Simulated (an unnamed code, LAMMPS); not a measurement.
## Which site? a vacancy of O in glassy 29TiO2-71Al2O3 (mol %) (137 atoms)

Aim: make a vacancy of O at several sites of glassy 29TiO2-71Al2O3 (mol %) (137 atoms), relax each, and compare their energies.

Calculated with the unnamed code; Kohn-Sham DFT, PBE, PAW (set soft_2), plane waves.

## (1) The structure

The cell holds 137 atoms: 9 Ti, 44 Al and 84 O. Cell: a = 11.331 Å, b = 11.331 Å, c = 11.331 Å, α = 90.0°, β = 90.0°, γ = 90.0°. 137 atoms (9 Ti, 44 Al, 84 O) placed at random at 3.12 g/cm³, melted at 4000 K for 10 ps at fixed volume with the Morse and Coulomb pair potential with partial charges (Pedone, Malavasi, Menziani, Cormack and Segre, J. Phys. Chem. B 110, 11780 (2006)). Quenched from 4000 K to 300 K at 100 K/ps and fixed volume, held 10 ps at zero pressure.

What the set-up can't give: The quench rate of 100 K/ps is orders of magnitude faster than experiment, which tends to freeze in extra defects. The starting topology of bonds comes from the classical model, and needn't be the one that DFT or experiment would give. Sampling is at Γ alone, for a cell whose shortest periodic width is 11 Å.

## (2) Single point at the start

A single point comes first, to see the forces before anything moves.

input.yaml

```yaml
crystal:
  lattice:
    - [11.33062, 0.0, 0.0]
    - [0.0, 11.33062, 0.0]
    - [0.0, 0.0, 11.33062]
  atoms:
    - { symbol: Ti, position: [0.17107, 0.92915, 0.43017] }
    - { symbol: Ti, position: [0.82775, 0.66398, 0.03983] }
    - { symbol: Ti, position: [0.37312, 0.63028, 0.19924] }
    - { symbol: Ti, position: [0.22631, 0.96191, 0.09328] }
    - { symbol: Ti, position: [0.12655, 0.8974, 0.84465] }
    - { symbol: Ti, position: [0.9439, 0.03881, 0.63696] }
    - { symbol: Ti, position: [0.56061, 0.28162, 0.88627] }
    - { symbol: Ti, position: [0.89269, 0.59922, 0.33359] }
    - { symbol: Ti, position: [0.01922, 0.63494, 0.86387] }
    - { symbol: Al, position: [0.56906, 0.56757, 0.43521] }
    - { symbol: Al, position: [0.28665, 0.33543, 0.42642] }
    - { symbol: Al, position: [0.70373, 0.91852, 0.0632] }
    - { symbol: Al, position: [0.4903, 0.11952, 0.51142] }
    - { symbol: Al, position: [0.20627, 0.13998, 0.61403] }
    - { symbol: Al, position: [0.91982, 0.01371, 0.04707] }
    - { symbol: Al, position: [0.10907, 0.11348, 0.2705] }
    - { symbol: Al, position: [0.36267, 0.04883, 0.85192] }
    - { symbol: Al, position: [0.68814, 0.73842, 0.29301] }
    - { symbol: Al, position: [0.17645, 0.46291, 0.04394] }
    - { symbol: Al, position: [0.93803, 0.32588, 0.2276] }
    - { symbol: Al, position: [0.79762, 0.1637, 0.40465] }
    - { symbol: Al, position: [0.56541, 0.30409, 0.3449] }
    - { symbol: Al, position: [0.89397, 0.91357, 0.31602] }
    - { symbol: Al, position: [0.08513, 0.22915, 0.06598] }
    - { symbol: Al, position: [0.37694, 0.10039, 0.29136] }
    - { symbol: Al, position: [0.71637, 0.25615, 0.14495] }
    - { symbol: Al, position: [0.31535, 0.57345, 0.54368] }
    - { symbol: Al, position: [0.4712, 0.8581, 0.14853] }
    - { symbol: Al, position: [0.1104, 0.6922, 0.14591] }
    - { symbol: Al, position: [0.51173, 0.10875, 0.07073] }
    - { symbol: Al, position: [0.83106, 0.39671, 0.92526] }
    - { symbol: Al, position: [0.7524, 0.76921, 0.791] }
    [... 99 atom lines left out ...]
    - { symbol: O, position: [0.37905, 0.56803, 0.89798] }
    - { symbol: O, position: [0.81356, 0.07117, 0.72134] }
    - { symbol: O, position: [0.779, 0.01573, 0.34959] }
    - { symbol: O, position: [0.42615, 0.24229, 0.40026] }
    - { symbol: O, position: [0.62937, 0.82757, 0.41755] }
    - { symbol: O, position: [0.61568, 0.23868, 0.02465] }
kpoints:
  mp_grid: { grid: [1, 1, 1] }
hamiltonian:
  xc: pbe
scf:
  occupations: { method: fixed }
output:
  forces: true
```

Command:

```console
$ dft run input.yaml --threads 4 --pin off --max-ram 8192MiB --backend cpu --events-out ev --progress --plain --runs-dir out
```

Numbers of over 12 decimals in the logs are rounded to 6 here.

The log of the run:

```text
Engine: dft, aarch64-unknown-linux-gnu
Pseudopotentials: kind: paw
Pseudopotential: Ti, paw, valence charge 12, recommended cutoff 420 eV (normal), Ti.paw
Pseudopotential: Al, paw, valence charge 3, recommended cutoff 420 eV (normal), Al.paw
Pseudopotential: O, paw, valence charge 6, recommended cutoff 420 eV (normal), O.paw
Functional definition: PBE
  parameter kappa = 0.804
  parameter beta = 0.066725
  exchange = pbe_x(kappa = kappa, mu = beta*pi^2/3)
  correlation = pbe_c(beta = beta)
Crystal: 137 atoms, lattice volume = 1454.658 Å³
Basis set: ecut = 420 eV, 28425 PW (Γ), exchange–correlation on 160×160×160 points (8 copies of the dense FFT grid, shifted against one another)
Bands: 509, of which v1, the nominal top of the filled ones, is band 372 counted from 1 (371 counted from 0)
Symmetry: 1 space group operations
Space group: P1 (ITA 1), of the structure as read, at distance tolerance 1.1e-4 Å
k-points: 1
Non-local potential: Ti, projectors of the file, l = 0: 3, l = 1: 2, l = 2: 3, l = 3: 1
Non-local potential: Al, projectors of the file, l = 0: 2, l = 1: 2, l = 2: 1
Non-local potential: O, projectors of the file, l = 0: 2, l = 1: 2, l = 2: 1
PAW form: soft (Blöchl's): semilocal exchange-correlation on the pseudo side does not see the compensation charge
PAW one-centre angular grid: Ti, 590 points (default); XC on 64 Gauss nodes
PAW one-centre angular grid: Al, 110 points (default); XC on 64 Gauss nodes
PAW one-centre angular grid: O, 110 points (default); XC on 64 Gauss nodes
Initial density: superposition of atomic densities (neutral atoms: chi_scale 0, normalization atom), corrected by the library's trained network
Initial wavefunctions: pseudopotential atomic-orbital guess
Functional: x = pbe(κ = 0.804, μ = 0.219515), c = pbe(β = 0.066725)
SCF iter   1: F=—  HF=-93981.294707 eV  |F-HF|=—  |Δ(HF+E_count)|=         —  Δρ=3.83e-3  dr2=2.31e-1  ethr=1.77e-3  ⟨swp⟩=5.0  Hψ=1585  notcnv=0  defer=132
preconditioner: auto → Resta (q_TF=auto, 2.440 Å⁻¹)  ε∞=4.3  [insulator: Δε(μ)=2.472 eV  Ē_g=13.989 eV  n_scr=364 (ndim 8)  ℏωp=25.2 eV  f_vac=0.033  ε∞_Penn≈4.3]
SCF iter   2: F=—  HF=-93981.265446 eV  |F-HF|=—  |Δ(HF+E_count)|=   2.93e-2  Δρ=2.02e-3  dr2=4.88e-2  ethr=3.10e-5  ⟨swp⟩=3.0  Hψ=883  notcnv=0  defer=135
SCF iter   3: F=—  HF=-93981.266146 eV  |F-HF|=—  |Δ(HF+E_count)|=   7.00e-4  Δρ=1.04e-3  dr2=2.04e-2  ethr=6.55e-6  ⟨swp⟩=3.0  Hψ=751  notcnv=0  defer=114
automatic band count: iteration 3 solves 488 bands in place of 509: the levels show a gap, and the empty bands left out lie too high to hold charge; the band table lists the bands solved (type scf.n_extra_bands for more)
SCF iter   4: F=—  HF=-93981.265951 eV  |F-HF|=—  |Δ(HF+E_count)|=   1.95e-4  Δρ=6.01e-4  dr2=6.79e-3  ethr=2.74e-6  ⟨swp⟩=3.0  Hψ=736  notcnv=0  defer=114
SCF iter   5: F=—  HF=-93981.264996 eV  |F-HF|=—  |Δ(HF+E_count)|=   9.55e-4  Δρ=1.99e-4  dr2=5.88e-4  ethr=9.13e-7  ⟨swp⟩=2.0  Hψ=741  notcnv=0  defer=114
SCF iter   6: F=—  HF=-93981.265060 eV  |F-HF|=—  |Δ(HF+E_count)|=   6.42e-5  Δρ=9.88e-5  dr2=1.48e-4  ethr=7.90e-8  ⟨swp⟩=2.0  Hψ=749  notcnv=0  defer=112
SCF iter   7: F=—  HF=-93981.265098 eV  |F-HF|=—  |Δ(HF+E_count)|=   3.79e-5  Δρ=4.78e-5  dr2=3.73e-5  ethr=2.00e-8  ⟨swp⟩=2.0  Hψ=748  notcnv=0  defer=112
SCF iter   8: F=—  HF=-93981.263027 eV  |F-HF|=—  |Δ(HF+E_count)|=   2.07e-3  Δρ=1.98e-5  dr2=6.06e-6  ethr=5.02e-9  ⟨swp⟩=2.0  Hψ=857  notcnv=0  defer=113
SCF iter   9: F=—  HF=-93981.263031 eV  |F-HF|=—  |Δ(HF+E_count)|=   3.19e-6  Δρ=1.00e-5  dr2=1.60e-6  ethr=8.14e-10  ⟨swp⟩=2.0  Hψ=748  notcnv=0  defer=113
SCF iter  10: F=—  HF=-93981.263031 eV  |F-HF|=—  |Δ(HF+E_count)|=   8.93e-7  Δρ=5.38e-6  dr2=4.82e-7  ethr=2.16e-10  ⟨swp⟩=2.0  Hψ=739  notcnv=0  defer=113
SCF iter  11: F=-93981.263032 eV  HF=-93981.263032 eV  |F-HF|=2.06e-8  |Δ(HF+E_count)|=   1.80e-7  Δρ=2.08e-6  dr2=6.58e-8  ethr=1.34e-11  ⟨swp⟩=2.0  Hψ=1601  notcnv=0
SCF 1 converged in 11 iterations: F = -93981.263032 eV  dr2 = 6.58e-8
  greatest PAW one-centre occupation: 0.999 electrons in one spin orbital (limit 2), on the Ti atom at site 5 (counted from 0), in its partial waves of l = 0
SCF converged after 11 iterations
Free energy (F): -93981.263032 eV
Harris-Foulkes:  -93981.263032 eV  (|F-HF|=2.06e-8)
Internal energy: -93981.263032 eV  (E = F + TS)
E sigma→0 (E₀):  -93981.263032 eV
Fermi energy:    6.396741 eV
--- Per-component energies (eV) ---
  E_band       = -2684.905739
  E_kinetic    = 18598.381768
  E_local      = -46699.304892  (includes V_loc(G=0)·N_el)
  E_nonlocal   = 4504.018575
  E_hartree    = 18040.114887
  E_xc         = -8936.210990
  E_vxc        = -10428.203739  (∫ρ·V_xc dr)
  E_paw        = -43316.920227  (= ΣΔE_a)
  E_vpaw       = -4740.236829  (= ΣTr[D̂ρ^β])
  E_aug_tail   = 0.212591  (compensation charges beyond the density's cutoff)
  E_ewald      = -36171.554744
  E_smearing   = -0.000000  (= −TS)
  E_closure    = 0.000000  (closes the sum)
  Σ components = -93981.263032   (vs F -93981.263032, Δ=0.00e0)
--- Forces (eV/Å), atoms counted from 1 ---
  atom   1  Ti     0.17808031     1.08728911    -0.66933646
  atom   2  Ti    -0.74624103     1.03316120     0.18612340
  atom   3  Ti    -0.12411299    -0.73305485     1.22604306
  atom   4  Ti    -1.32573308    -0.15134340    -1.37856645
  atom   5  Ti     0.54969850    -0.85882422     0.43153260
  atom   6  Ti     0.26992998    -0.03028426    -3.03758159
  atom   7  Ti     1.41276417    -0.05427802    -0.56056599
  atom   8  Ti    -1.55769376     0.03539913    -1.36020158
  atom   9  Ti     0.09553099     0.07630458     2.19553479
  atom  10  Al     3.11931300     1.15607941    -1.71099133
  atom  11  Al     1.73536504    -1.02746473    -1.11373227
  atom  12  Al    -0.70482205     1.47654690     2.91433424
  atom  13  Al     0.47577345    -0.04830197    -1.49708002
  atom  14  Al     0.28808722    -0.06280654     1.40289246
[...]
atom 136  O     -1.53806186     0.42379188    -0.25143054
  atom 137  O     -0.52938456    -0.36018781     1.04266931
  max |Σ_I F_I| component: 1.70e-4 eV/Å
```

Run time: 24 s. Hardware: 4 threads of Arm Neoverse V1, shared host; peak memory 2 GiB.

In the SCF lines HF is the Harris–Foulkes energy and dr2 the Hartree energy of the density residual, in eV; the loop may stop once dr2 is under the threshold and the program's other checks hold. Hψ counts applications of the Hamiltonian.

The r.m.s. force at the start is 1.1 eV/Å.

## (3) Relaxation

With the cell held, the atoms are moved downhill towards a nearby minimum.

input.yaml

```yaml
crystal:
  lattice:
    - [11.33062, 0.0, 0.0]
    - [0.0, 11.33062, 0.0]
    - [0.0, 0.0, 11.33062]
  atoms:
    [... the 137 atom lines of step 2 ...]
kpoints:
  mp_grid: { grid: [1, 1, 1] }
hamiltonian:
  xc: pbe
scf:
  occupations: { method: fixed }
output:
  forces: true
relax:
  f_tol: 0.05
  max_steps: 120
```

The log of the run:

```text
[...]
Crystal: 137 atoms, lattice volume = 1454.658 Å³
Basis set: ecut = 420 eV, 28425 PW (Γ), exchange–correlation on 160×160×160 points (8 copies of the dense FFT grid, shifted against one another)
Bands: 509, of which v1, the nominal top of the filled ones, is band 372 counted from 1 (371 counted from 0)
Symmetry: 1 space group operations
[...]
k-points: 1
[...]
SCF iter   1: F=—  HF=-93981.294707 eV  |F-HF|=—  |Δ(HF+E_count)|=         —  Δρ=3.83e-3  dr2=2.31e-1  ethr=1.77e-3  ⟨swp⟩=5.0  Hψ=1585  notcnv=0  defer=132
[...]
SCF iter   7: F=-93981.263009 eV  HF=-93981.263024 eV  |F-HF|=1.52e-5  |Δ(HF+E_count)|=   2.34e-5  Δρ=4.77e-5  dr2=3.72e-5  ethr=8.40e-9  ⟨swp⟩=2.0  Hψ=1445  notcnv=0
SCF 1 converged in 7 iterations: F = -93981.263009 eV  dr2 = 3.72e-5
[...]
relax step   1: F+E_penalty+E_count = -93981.26300893 eV  Δ(F+E_penalty+E_count) = +0.000e0 eV  max|allowed force component| = 3.939e0 eV/Å  Δτ_max = 0.0000 Å  (7 SCF iters, dr2 threshold 6.25e-5 eV, accepted)
[... from here on, the SCF cycles and remarks between the steps are left out ...]
relax step   2: F+E_penalty+E_count = -93986.68779870 eV  Δ(F+E_penalty+E_count) = -5.425e0 eV  max|allowed force component| = 2.428e0 eV/Å  Δτ_max = 0.1789 Å  (8 SCF iters, dr2 threshold 1.00e-4 eV, accepted)
relax step   3: F+E_penalty+E_count = -93989.98529009 eV  Δ(F+E_penalty+E_count) = -3.297e0 eV  max|allowed force component| = 8.310e-1 eV/Å  Δτ_max = 0.1890 Å  (8 SCF iters, dr2 threshold 1.00e-4 eV, accepted)
relax step   4: F+E_penalty+E_count = -93990.96269506 eV  Δ(F+E_penalty+E_count) = -9.774e-1 eV  max|allowed force component| = 3.544e-1 eV/Å  Δτ_max = 0.2000 Å  (8 SCF iters, dr2 threshold 8.09e-5 eV, accepted)
relax step   5: F+E_penalty+E_count = -93991.28926645 eV  Δ(F+E_penalty+E_count) = -3.266e-1 eV  max|allowed force component| = 3.921e-1 eV/Å  Δτ_max = 0.2000 Å  (9 SCF iters, dr2 threshold 1.47e-5 eV, accepted)
relax step   6: F+E_penalty+E_count = -93991.43220391 eV  Δ(F+E_penalty+E_count) = -1.429e-1 eV  max|allowed force component| = 4.184e-1 eV/Å  Δτ_max = 0.2000 Å  (8 SCF iters, dr2 threshold 2.80e-5 eV, accepted)
relax step   7: F+E_penalty+E_count = -93991.50105406 eV  Δ(F+E_penalty+E_count) = -6.885e-2 eV  max|allowed force component| = 1.849e-1 eV/Å  Δτ_max = 0.1399 Å  (7 SCF iters, dr2 threshold 1.00e-4 eV, accepted)
relax step   8: F+E_penalty+E_count = -93991.52692063 eV  Δ(F+E_penalty+E_count) = -2.587e-2 eV  max|allowed force component| = 1.351e-1 eV/Å  Δτ_max = 0.2000 Å  (9 SCF iters, dr2 threshold 6.68e-6 eV, accepted)
relax step   9: F+E_penalty+E_count = -93991.55122298 eV  Δ(F+E_penalty+E_count) = -2.430e-2 eV  max|allowed force component| = 7.610e-2 eV/Å  Δτ_max = 0.0718 Å  (8 SCF iters, dr2 threshold 3.57e-6 eV, accepted)
relax step  10: F+E_penalty+E_count = -93991.55445705 eV  Δ(F+E_penalty+E_count) = -3.234e-3 eV  max|allowed force component| = 3.032e-2 eV/Å  Δτ_max = 0.0188 Å  (9 SCF iters, accepted)
SCF converged after 9 iterations
Free energy (F): -93991.554457 eV
[...]
Internal energy: -93991.554457 eV  (E = F + TS)
E sigma→0 (E₀):  -93991.554457 eV
Fermi energy:    6.275171 eV
[...]
--- Forces (eV/Å), atoms counted from 1 ---
  atom   1  Ti     0.00161967     0.02122904     0.01856783
  atom   2  Ti    -0.00584409    -0.00417537     0.00273343
  atom   3  Ti     0.00167093    -0.00270740    -0.00941135
  atom   4  Ti    -0.00683781    -0.00703427    -0.03031997
  atom   5  Ti     0.01161102     0.00096701    -0.00448352
  atom   6  Ti     0.00663755     0.00679828     0.00357231
  atom   7  Ti    -0.00005308     0.00804464    -0.01294023
  atom   8  Ti    -0.00370415     0.00279444    -0.00532756
  atom   9  Ti    -0.00099486     0.00473623    -0.01358744
  atom  10  Al    -0.00633225    -0.00743075     0.00479562
  atom  11  Al    -0.00216898     0.00156931     0.00872204
  atom  12  Al     0.00072637     0.01189432    -0.00159978
  atom  13  Al     0.00122273     0.01110596     0.01236444
  atom  14  Al     0.00020270    -0.00314032     0.00250372
[...]
atom 136  O      0.00365510    -0.00439073     0.00624051
  atom 137  O      0.00419570     0.00108093     0.01059679
  max |Σ_I F_I| component: 2.43e-4 eV/Å
--- Relaxed structure (10 steps of the walk, 10 accepted, 0 SCFs on fresh bases) ---
  F+E_penalty+E_count = -93991.55445705 eV   max|allowed force component| = 3.032e-2 eV/Å
  atoms:
    - { symbol: Ti, position: [0.164648, 0.935076, 0.443235] }
    - { symbol: Ti, position: [0.802826, 0.655481, 0.035408] }
    - { symbol: Ti, position: [0.374201, 0.646979, 0.199062] }
    - { symbol: Ti, position: [0.223321, 0.965329, 0.092012] }
[...]
- { symbol: O, position: [0.607781, 0.239952, 0.028810] }
```

Wall time 3 min (4 threads); peak memory 2.1 GiB; 12 min of CPU time.

The relaxation converged after 10 steps, 10.3 eV below its start, with a largest force component of 0.030 eV/Å.

## (4) Single point at the relaxed geometry

The electronic structure is read at the final geometry, in a run of its own.

input.yaml

```yaml
crystal:
  lattice:
    - [11.33062, 0.0, 0.0]
    - [0.0, 11.33062, 0.0]
    - [0.0, 0.0, 11.33062]
  atoms:
    - { symbol: Ti, position: [0.16465, 0.93508, 0.44323] }
    - { symbol: Ti, position: [0.80283, 0.65548, 0.03541] }
    - { symbol: Ti, position: [0.3742, 0.64698, 0.19906] }
    - { symbol: Ti, position: [0.22332, 0.96533, 0.09201] }
    - { symbol: Ti, position: [0.13144, 0.88724, 0.85101] }
    - { symbol: Ti, position: [0.95502, 0.04015, 0.63772] }
    [... 125 atom lines left out ...]
    - { symbol: O, position: [0.37997, 0.57735, 0.89382] }
    - { symbol: O, position: [0.82052, 0.10017, 0.72151] }
    - { symbol: O, position: [0.77484, 0.00799, 0.38437] }
    - { symbol: O, position: [0.41631, 0.22228, 0.40973] }
    - { symbol: O, position: [0.61992, 0.82677, 0.42434] }
    - { symbol: O, position: [0.60778, 0.23995, 0.02881] }
kpoints:
  mp_grid: { grid: [1, 1, 1] }
hamiltonian:
  xc: pbe
scf:
  occupations: { method: fixed }
output:
  forces: true
  stress: true
  populations: true
  dos:
    method: { smearing: { sigma: 0.15 } }
    de: 0.1
    projected: { site_lists: { Al: [Al], O: [O], Ti: [Ti] } }
  eigenvalues: true
  write_density: true
  write_potential: true
  volumetric_format: npy
  elf: true
```

The log of the run:

```text
[...]
Crystal: 137 atoms, lattice volume = 1454.658 Å³
Basis set: ecut = 420 eV, 28425 PW (Γ), exchange–correlation on 160×160×160 points (8 copies of the dense FFT grid, shifted against one another)
Bands: 509, of which v1, the nominal top of the filled ones, is band 372 counted from 1 (371 counted from 0)
Symmetry: 1 space group operations
[...]
k-points: 1
[...]
SCF iter   1: F=—  HF=-93991.586501 eV  |F-HF|=—  |Δ(HF+E_count)|=         —  Δρ=3.93e-3  dr2=2.29e-1  ethr=1.77e-3  ⟨swp⟩=5.0  Hψ=1795  notcnv=0  defer=135
[...]
SCF iter  11: F=-93991.554448 eV  HF=-93991.554448 eV  |F-HF|=1.04e-8  |Δ(HF+E_count)|=   8.47e-8  Δρ=2.36e-6  dr2=8.55e-8  ethr=1.34e-11  ⟨swp⟩=18.0  Hψ=4572  notcnv=0
SCF 1 converged in 11 iterations: F = -93991.554448 eV  dr2 = 8.55e-8
[...]
SCF converged after 11 iterations
Free energy (F): -93991.554448 eV
[...]
Internal energy: -93991.554448 eV  (E = F + TS)
E sigma→0 (E₀):  -93991.554448 eV
Fermi energy:    6.275380 eV
[...]
--- Forces (eV/Å), atoms counted from 1 ---
  atom   1  Ti     0.00050052     0.01930473     0.02006134
  atom   2  Ti    -0.00692889    -0.00349430     0.00124769
  atom   3  Ti     0.00144815    -0.00260000    -0.00928088
  atom   4  Ti    -0.00718872    -0.00826928    -0.03035105
  atom   5  Ti     0.01203385     0.00099505    -0.00484423
  atom   6  Ti     0.00710588     0.00621016     0.00417671
  atom   7  Ti    -0.00224356     0.00968005    -0.01193096
  atom   8  Ti    -0.00308741     0.00282321    -0.00525828
  atom   9  Ti    -0.00096069     0.00444336    -0.01225746
  atom  10  Al    -0.00720542    -0.00856714     0.00611508
  atom  11  Al    -0.00182920     0.00218719     0.00641646
  atom  12  Al     0.00014181     0.01169215    -0.00256189
  atom  13  Al     0.00001703     0.01244374     0.01345067
  atom  14  Al     0.00079481    -0.00227095     0.00328665
[...]
atom 136  O      0.00455301    -0.00466263     0.00390677
  atom 137  O      0.00418136     0.00134457     0.00938485
  max |Σ_I F_I| component: 1.93e-4 eV/Å
--- Stress (GPa, compression-positive) ---
        4.807334      -0.880527      -0.865526
       -0.880529       4.370574      -0.998418
       -0.865527      -0.998410       7.324109
  P = ⅓ Tr σ = 5.5007 GPa (55.007 kbar)
--- Band table (eV) ---
[...]
--- Löwdin populations: 137 sites ---
  site symbol       q [e]
     0     Ti     10.5670
     1     Ti     10.5854
     2     Ti     10.5058
[...]
136      O      6.6316
  spilling = 0.007033 (of n_electrons = 744.000000)
```

Run time: 42 s. Hardware: 4 threads; peak memory 2.2 GiB; 2.7 min of CPU time.

Numbers from this run:

- free energy: -93991.5544 eV
- free energy per atom: -686.0697 eV/atom
- SCF cycles: 11
- pressure: 5.501 GPa
- r.m.s. force component: 0.00589 eV/Å
- longest force: 0.03227 eV/Å
- Fermi energy: 6.275 eV
- gap (highest filled to lowest empty level): 2.393 eV
- spilling of the projection: 0.007033

(Continued in part 2 of 2.)

[Logs are printed without paths, hosts, clocks, repeated set-up lines and the standing remarks that a program may print on its own settings, such as how far it seeks lower states.]

[Hosts, paths, dates, database ids (printed as entryN), source tags and the programs' standing remarks are cut or masked in the printed files.]
